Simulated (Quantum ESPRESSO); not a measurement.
# The (110) face of bcc K (4-atom slab): surface electronic structure, part 3 of 8

Aim: the bands that angle-resolved photoemission would see on the (110) face of bcc K (4-atom slab), and the vacuum level.

Quantum ESPRESSO 7.5; DFT, PBE, plane waves, ultrasoft GBRV pseudopotentials, scalar-relativistic.

So far. Step 2 (The crystal that the slab is cut from: self-consistent …): The run ends at a pressure of -0.44 GPa.

The database entry behind the starting cell lists a temperature near 5 K, so it need not match the best structure at ambient conditions.

**4. Projected DOS and spectra**

projwfc.x splits the states by atom and shell, which the spectra need, since each shell has its own cross section.

File projwfc.in:

```
&projwfc
  prefix = 'pes'
  outdir = './tmp'
  filpdos = 'pes'
  ngauss = 0
  degauss = 0.00735
  DeltaE = 0.05
  Emin = -28.08
  Emax = 13.92
/
```

Command:

```bash
$ OMP_NUM_THREADS=1 mpirun -n 4 projwfc.x -nk 4 -in projwfc.in > projwfc.out
```

What it wrote:

```text
[banner, memory and clock lines left out]
Program PROJWFC v.7.5 starts

          URL

     ./tmp/pes.save/

     IMPORTANT: XC functional enforced from input :
     Exchange-correlation= PBE
                           (   1   4   3   4   0   0   0)
     Any further DFT definition will be discarded
     Please, verify this is what you really want

     G-vector sticks info

     Gaussian broadening (read from input): ngauss,degauss=   0    0.007350

     Calling projwave ....

  Problem Sizes
  natomwfc =            8
  nbnd     =           17
  nkstot   =          104
  npwx     =         2093
  nkb      =           18

     Atomic states used for projection
     (read from pseudopotential files):

     state #   1: atom   1 (K  ), wfc  1 (l=0 m= 1)
     state #   2: atom   1 (K  ), wfc  2 (l=1 m= 1)
     state #   3: atom   1 (K  ), wfc  2 (l=1 m= 2)
     state #   4: atom   1 (K  ), wfc  2 (l=1 m= 3)
     state #   5: atom   1 (K  ), wfc  3 (l=0 m= 1)
     state #   6: atom   1 (K  ), wfc  4 (l=1 m= 1)
     state #   7: atom   1 (K  ), wfc  4 (l=1 m= 2)
     state #   8: atom   1 (K  ), wfc  4 (l=1 m= 3)

 k =   0.0000000000  0.0000000000  0.0000000000
==== e(   1) =   -30.20135 eV ====
     psi = 0.981*[#   1]+0.019*[#   5]
    |psi|^2 = 1.000
==== e(   2) =   -13.64199 eV ====
     psi = 0.322*[#   2]+0.322*[#   3]+0.322*[#   4]+0.011*[#   6]+0.011*[#   7]
          +0.011*[#   8]
    |psi|^2 = 1.000
==== e(   3) =   -13.64199 eV ====
     psi = 0.322*[#   2]+0.322*[#   3]+0.322*[#   4]+0.011*[#   6]+0.011*[#   7]
          +0.011*[#   8]
    |psi|^2 = 1.000
==== e(   4) =   -13.64199 eV ====
     psi = 0.322*[#   2]+0.322*[#   3]+0.322*[#   4]+0.011*[#   6]+0.011*[#   7]
          +0.011*[#   8]
    |psi|^2 = 1.000
==== e(   5) =    -0.28175 eV ====
     psi = 0.980*[#   5]+0.019*[#   1]
    |psi|^2 = 0.999
==== e(   6) =     6.24513 eV ====

    |psi|^2 = 0.000
==== e(   7) =     6.24513 eV ====

    |psi|^2 = 0.000
==== e(   8) =     6.24513 eV ====

    |psi|^2 = 0.000
==== e(   9) =     7.16403 eV ====

    |psi|^2 = 0.000
==== e(  10) =     7.16403 eV ====

    |psi|^2 = 0.000
==== e(  11) =     9.98017 eV ====

    |psi|^2 = 0.000
==== e(  12) =     9.98017 eV ====

    |psi|^2 = 0.000
==== e(  13) =     9.98017 eV ====

    |psi|^2 = 0.000
==== e(  14) =    12.19321 eV ====
     psi = 0.161*[#   6]+0.161*[#   7]+0.161*[#   8]+0.005*[#   2]+0.005*[#   3]
          +0.005*[#   4]
    |psi|^2 = 0.500
==== e(  15) =    12.19321 eV ====
     psi = 0.161*[#   6]+0.161*[#   7]+0.161*[#   8]+0.005*[#   2]+0.005*[#   3]
          +0.005*[#   4]
    |psi|^2 = 0.500
==== e(  16) =    12.19321 eV ====
     psi = 0.161*[#   6]+0.161*[#   7]+0.161*[#   8]+0.005*[#   2]+0.005*[#   3]
          +0.005*[#   4]
    |psi|^2 = 0.500
[...]
k =   0.0618589574  0.0618589574  0.0000000000
[...]
psi = 0.970*[#   1]+0.013*[#   5]+0.006*[#   6]+0.006*[#   7]+0.006*[#   8]

[...]
psi = 0.324*[#   2]+0.324*[#   3]+0.324*[#   4]+0.008*[#   6]+0.008*[#   7]
          +0.008*[#   8]+0.004*[#   5]
[...]
psi = 0.323*[#   2]+0.323*[#   3]+0.323*[#   4]+0.011*[#   6]+0.011*[#   7]
          +0.011*[#   8]
[...]
psi = 0.323*[#   2]+0.323*[#   3]+0.323*[#   4]+0.010*[#   6]+0.010*[#   7]
          +0.010*[#   8]
[...]
psi = 0.915*[#   5]+0.021*[#   6]+0.021*[#   7]+0.021*[#   8]+0.020*[#   1]

[...]
psi = 0.003*[#   6]+0.003*[#   7]+0.003*[#   8]
[...]
psi = 0.139*[#   6]+0.139*[#   7]+0.139*[#   8]+0.035*[#   5]+0.004*[#   1]
          +0.004*[#   2]+0.004*[#   3]+0.004*[#   4]
[...]
psi = 0.102*[#   6]+0.102*[#   7]+0.102*[#   8]+0.003*[#   2]+0.003*[#   3]
          +0.003*[#   4]
[...]
psi = 0.163*[#   6]+0.163*[#   7]+0.163*[#   8]+0.005*[#   2]+0.005*[#   3]
          +0.005*[#   4]
[...]
psi = 0.014*[#   6]+0.014*[#   7]+0.014*[#   8]+0.003*[#   5]
[...]
k =   0.1237179148  0.1237179148  0.0000000000
[...]
psi = 0.949*[#   1]+0.016*[#   6]+0.016*[#   7]+0.016*[#   8]+0.003*[#   5]

[...]
psi = 0.328*[#   2]+0.328*[#   3]+0.328*[#   4]+0.009*[#   5]+0.003*[#   6]
          +0.003*[#   7]+0.003*[#   8]
[...]
+0.010*[#   8]
[...]
+0.009*[#   8]
[...]
psi = 0.001*[#   6]+0.001*[#   7]+0.001*[#   8]
[...]
psi = 0.013*[#   6]+0.013*[#   7]+0.013*[#   8]
[...]
+0.002*[#   2]+0.002*[#   3]+0.002*[#   4]
[...]
+0.001*[#   2]+0.001*[#   3]+0.001*[#   4]
[...]
+0.001*[#   4]
[...]
+0.005*[#   4]
[...]
psi = 0.008*[#   6]+0.008*[#   7]+0.008*[#   8]+0.008*[#   5]
[...]
k =   0.1855768722  0.1855768722  0.0000000000
[...]
psi = 0.941*[#   1]+0.020*[#   6]+0.020*[#   7]+0.020*[#   8]
[...]
psi = 0.330*[#   2]+0.330*[#   3]+0.330*[#   4]+0.009*[#   5]
[...]
+0.009*[#   8]
[...]
+0.008*[#   8]
[...]
+0.002*[#   2]+0.002*[#   3]+0.002*[#   4]
[...]
psi = 0.001*[#   6]+0.001*[#   7]+0.001*[#   8]
[...]
psi = 0.034*[#   6]+0.034*[#   7]+0.034*[#   8]
[...]
psi = 0.019*[#   6]+0.019*[#   7]+0.019*[#   8]
[...]
psi = 0.005*[#   5]+0.003*[#   6]+0.003*[#   7]+0.003*[#   8]
[...]
k =   0.2474358297  0.2474358297  0.0000000000
[...]
psi = 0.952*[#   1]+0.016*[#   6]+0.016*[#   7]+0.016*[#   8]
[...]
+0.001*[#   7]+0.001*[#   8]
[...]
+0.003*[#   2]+0.003*[#   3]+0.003*[#   4]
[...]
psi = 0.008*[#   5]+0.002*[#   6]+0.002*[#   7]+0.002*[#   8]
[...]
psi = 0.006*[#   6]+0.006*[#   7]+0.006*[#   8]
[...]
psi = 0.005*[#   6]+0.005*[#   7]+0.005*[#   8]
[...]
psi = 0.039*[#   6]+0.039*[#   7]+0.039*[#   8]
[...]
psi = 0.005*[#   5]+0.001*[#   6]+0.001*[#   7]+0.001*[#   8]
[...]
psi = 0.014*[#   6]+0.014*[#   7]+0.014*[#   8]
[...]
psi = 0.002*[#   5]+0.001*[#   6]+0.001*[#   7]+0.001*[#   8]
[...]
psi = 0.039*[#   5]+0.002*[#   6]+0.002*[#   7]+0.002*[#   8]
[...]
psi = 0.015*[#   6]+0.015*[#   7]+0.015*[#   8]
[...]
psi = 0.047*[#   6]+0.047*[#   7]+0.047*[#   8]
[...]
psi = 0.084*[#   5]+0.003*[#   6]+0.003*[#   7]+0.003*[#   8]
[...]
k =  -0.4330127019 -0.4330127019  0.0000000000
[...]
psi = 1.000*[#   1]
[...]
psi = 0.886*[#   5]
[...]
psi = 0.041*[#   5]
[...]
psi = 0.068*[#   5]
[...]
k =   0.1237179148  0.0618589574  0.0618589574
[...]
+0.004*[#   7]+0.004*[#   8]
[...]
+0.002*[#   2]+0.002*[#   3]+0.002*[#   4]
[...]
+0.003*[#   3]+0.003*[#   4]+0.002*[#   1]
[...]
k =   0.1855768722  0.1237179148  0.0618589574
[...]
psi = 0.941*[#   1]+0.020*[#   6]+0.020*[#   7]+0.020*[#   8]
[...]
psi = 0.329*[#   2]+0.329*[#   3]+0.329*[#   4]+0.010*[#   5]
[...]
+0.001*[#   2]+0.001*[#   3]+0.001*[#   4]
[...]
+0.001*[#   2]+0.001*[#   3]+0.001*[#   4]
[...]
+0.001*[#   2]+0.001*[#   3]+0.001*[#   4]
[...]
+0.003*[#   2]+0.003*[#   3]+0.003*[#   4]
[...]
+0.001*[#   3]+0.001*[#   4]
[...]
k =   0.2474358297  0.1855768722  0.0618589574
[...]
+0.002*[#   2]+0.002*[#   3]+0.002*[#   4]
[...]
+0.004*[#   3]+0.004*[#   4]
[...]
k =   0.3092947871  0.2474358297  0.0618589574
[...]
+0.003*[#   7]+0.003*[#   8]
[...]
+0.004*[#   2]+0.004*[#   3]+0.004*[#   4]
[...]
+0.003*[#   3]+0.003*[#   4]
[...]
k =   0.3711537445  0.3092947871  0.0618589574
[...]
+0.006*[#   8]+0.001*[#   5]
[...]
k =   0.4330127019  0.3711537445  0.0618589574
[...]
+0.004*[#   3]+0.004*[#   4]
[...]
+0.002*[#   3]+0.002*[#   4]
[...]
psi = 0.028*[#   5]
[...]
+0.001*[#   3]+0.001*[#   4]
[...]
k =   0.2474358297  0.1237179148  0.1237179148
[...]
k =   0.3092947871  0.1855768722  0.1237179148
[...]
+0.002*[#   7]+0.002*[#   8]
[...]
psi = 0.001*[#   5]
[...]
+0.001*[#   3]+0.001*[#   4]
[...]
+0.002*[#   3]+0.002*[#   4]
[...]
psi = 0.995*[#   1]+0.003*[#   5]
[...]
psi = 0.004*[#   5]
[...]
psi = 0.005*[#   5]
[...]
psi = 0.996*[#   1]+0.003*[#   5]
[...]
psi = 0.001*[#   5]
[...]
psi = 0.005*[#   5]
[...]
psi = 0.016*[#   5]+0.009*[#   6]+0.009*[#   7]+0.009*[#   8]+0
[... cut ...]
#   8]
[...]
psi = 0.046*[#   5]
[...]
psi = 0.004*[#   5]
[...]
k =   0.4330127019  0.4330127019  0.2474358297
[...]
psi = 0.004*[#   5]
[...]
k =  -0.0000000000 -0.0000000000  0.2474358297
[...]
+0.001*[#   2]+0.001*[#   3]+0.001*[#   4]
[...]
k =   0.3711537445  0.3092947871  0.3092947871
[...]
+0.004*[#   3]+0.004*[#   4]+0.004*[#   1]
[...]
k =   0.4330127019  0.3711537445  0.3092947871
[...]
+0.003*[#   3]+0.003*[#   4]
[...]
+0.001*[#   3]+0.001*[#   4]
[...]
psi = 0.245*[#   6]+0.245*[#   7]+0.245*[#   8]+0.060*[#   5]
[...]
psi = 0.002*[#   6]+0.002*[#   7]+0.002*[#   8]+0.001*[#   5]
[...]
k =  -0.0000000000 -0.0618589574  0.3092947871
[...]
psi = 0.330*[#   2]+0.330*[#   3]+0.330*[#   4]+0.009*[#   5]
[...]
+0.007*[#   8]+0.001*[#   5]
[...]
+0.002*[#   2]+0.002*[#   3]+0.002*[#   4]
[...]
+0.001*[#   2]+0.001*[#   3]+0.001*[#   4]
[...]
psi = 0.012*[#   5]+0.002*[#   6]+0.002*[#   7]+0.002*[#   8]
[...]
+0.002*[#   3]+0.002*[#   4]
[...]
psi = 0.010*[#   5]+0.006*[#   6]+0.006*[#   7]+0.006*[#   8]
[...]
k =   0.4948716593  0.3711537445  0.3711537445
[...]
psi = 0.996*[#   1]+0.004*[#   5]
[...]
+0.002*[#   4]
[...]
+0.002*[#   4]
[...]
psi = 0.259*[#   5]+0.195*[#   6]+0.195*[#   7]+0.195*[#   8]
[...]
psi = 0.001*[#   6]+0.001*[#   7]+0.001*[#   8]
[...]
psi = 0.001*[#   6]+0.001*[#   7]+0.001*[#   8]
[...]
psi = 0.001*[#   6]+0.001*[#   7]+0.001*[#   8]
[...]
psi = 0.001*[#   6]+0.001*[#   7]+0.001*[#   8]
[...]
k =  -0.0000000000 -0.1237179148  0.3711537445
[...]
+0.001*[#   7]+0.001*[#   8]
[...]
+0.006*[#   8]
[...]
+0.005*[#   8]+0.001*[#   5]
[...]
+0.003*[#   2]+0.003*[#   3]+0.003*[#   4]
[...]
+0.001*[#   2]+0.001*[#   3]+0.001*[#   4]
[...]
+0.002*[#   4]
[...]
psi = 0.008*[#   6]+0.008*[#   7]+0.008*[#   8]
[...]
psi = 0.074*[#   6]+0.074*[#   7]+0.074*[#   8]+0.009*[#   5]
[...]
+0.003*[#   4]
[...]
psi = 0.005*[#   6]+0.005*[#   7]+0.005*[#   8]
[...]
psi = 0.001*[#   6]+0.001*[#   7]+0.001*[#   8]
[...]
k =   0.0618589574 -0.0618589574  0.3711537445
[...]
+0.001*[#   7]+0.001*[#   8]
[...]
psi = 0.329*[#   2]+0.329*[#   3]+0.329*[#   4]+0.005*[#   6]+0.005*[#   7]
          +0.005*[#   8]
[...]
psi = 0.327*[#   2]+0.327*[#   3]+0.327*[#   4]+0.006*[#   6]+0.006*[#   7]
          +0.006*[#   8]+0.001*[#   5]
[...]
==== e(   5) =     0.89558 eV ====
     psi = 0.409*[#   5]+0.185*[#   6]+0.185*[#   7]+0.185*[#   8]+0.023*[#   1]
          +0.003*[#   2]+0.003*[#   3]+0.003*[#   4]
    |psi|^2 = 0.995
==== e(   6) =     4.86434 eV ====
     psi = 0.131*[#   6]+0.131*[#   7]+0.131*[#   8]+0.002*[#   2]+0.002*[#   3]
          +0.002*[#   4]
    |psi|^2 = 0.400
==== e(   7) =     5.41937 eV ====
     psi = 0.097*[#   6]+0.097*[#   7]+0.097*[#   8]+0.070*[#   5]+0.005*[#   1]
          +0.001*[#   2]+0.001*[#   3]+0.001*[#   4]
    |psi|^2 = 0.370
==== e(   8) =     5.90480 eV ====
     psi = 0.021*[#   6]+0.021*[#   7]+0.021*[#   8]
    |psi|^2 = 0.064
==== e(   9) =     6.97558 eV ====
     psi = 0.011*[#   5]+0.005*[#   6]+0.005*[#   7]+0.005*[#   8]
    |psi|^2 = 0.028
==== e(  10) =     7.51370 eV ====
     psi = 0.083*[#   5]+0.011*[#   6]+0.011*[#   7]+0.011*[#   8]+0.004*[#   1]

    |psi|^2 = 0.120
==== e(  11) =     8.55897 eV ====
     psi = 0.212*[#   5]+0.048*[#   6]+0.048*[#   7]+0.048*[#   8]+0.016*[#   1]

    |psi|^2 = 0.372
==== e(  12) =    10.23151 eV ====
     psi = 0.121*[#   6]+0.121*[#   7]+0.121*[#   8]+0.002*[#   2]+0.002*[#   3]
          +0.002*[#   4]
    |psi|^2 = 0.369
==== e(
```

The job ended after 1.3 s (4 MPI ranks of Intel Xeon 6975P-C (Granite Rapids), shared host).

Numbers from this step:

| Quantity | Value |
| --- | --- |
| zero of energy | Fermi level |
| share of occupied states in no projected shell | 0.0015 of the occupied states in the window |
| DOS at the Fermi level | 0.7936 states/eV/cell |

The DOS has structure finer than the step of the table below, so its rows give means over 2 eV, whole bins alone (the curve runs from -17.4 to 10.9 eV). Peaks (eV: height): total -15.6: 28.1, 5.7: 4.73, 6.7: 5.91; K 4p 1.4: 1.23, 2.4: 0.779, 3.5: 0.705, 7.4: 0.649; K 4s 0.0: 0.287, 0.3: 0.301, 4.7: 0.318, 6.7: 0.425; K 3p -15.6: 27.8.

The DOS by E, zero at the Fermi level; means over each step; values in states/eV/cell:

| E (eV) | total | K 4p | K 4s | K 3p |
| --- | --- | --- | --- | --- |
| -16 | 3.00 | 0.0327 | 0.00366 | 2.96 |
| -14 | 0 | 0 | 0 | 0 |
| -12 | 0 | 0 | 0 | 0 |
| -10 | 0 | 0 | 0 | 0 |
| -8 | 0 | 0 | 0 | 0 |
| -6 | 0 | 0 | 0 | 0 |
| -4 | 0 | 0 | 0 | 0 |
| -2 | 0.186 | 0.0753 | 0.110 | 0 |
| 0 | 0.780 | 0.517 | 0.236 | 0 |
| 2 | 1.39 | 0.807 | 0.191 | 0 |
| 4 | 1.90 | 0.330 | 0.198 | 0 |
| 6 | 2.95 | 0.159 | 0.148 | 0 |
| 8 | 1.82 | 0.385 | 0.0552 | 0 |

Recipe: projected DOS times atomic cross section and asymmetry factor (linear light, 54.7° from the polarisation), occupied states only, Fermi edge at 77 K, a Lorentzian width of 0.1 eV growing by 0 eV per eV of binding energy, and a resolution of 0.3 eV. Curves are cut 10 eV under the photon energy, above any shell that the free atom's threshold puts out of reach, or at the lower edge of the window: 11.2 eV at 21.2 eV, 17.4 eV at 40.8 eV, 17.4 eV at 250 eV, 17.4 eV at 1486.7 eV and 17.4 eV at 8047.8 eV. Matrix elements of the solid and inelastic losses aren't modelled, nor non-dipole terms, which matter above 3 keV.

How the area divides among the shells (%):

```csv
shell,21.2 eV,40.8 eV,250 eV,1486.7 eV,8047.8 eV
K 4s,70.8,1.0,0.3,0.8,3.6
K 3p,0.0,98.6,99.4,98.9,96.2
K 4p,29.2,0.4,0.2,0.2,0.2
```

Cross sections used, in Mb an electron:

```
shell  21.2 eV  40.8 eV  250 eV  1486.7 eV  8047.8 eV
 K 4s    0.052    0.026  0.0026     9.0e-5     1.6e-6
 K 3p        -     0.19   0.060     8.2e-4     3.4e-6
 K 4p    0.019   0.0069  0.0014     1.9e-5     8.1e-8
```

At the Fermi level the DOS is 0.79 states/eV a cell, and on the broadened curves K 4p holds 63 % of the total there.

[end of part 3 of 8]

[Logs are printed without paths, hosts, clocks, repeated set-up lines and the standing remarks that a program may print on its own settings, such as how far it seeks lower states.]

[Hosts, paths, dates, database ids (printed as entryN), source tags and the programs' standing remarks are cut or masked in the printed files.]

[Maps of the electrostatic potential energy from the unnamed code leave out the sawtooth potential of an applied field or a dipole correction, so their vacuum need not be flat; work functions include it.]
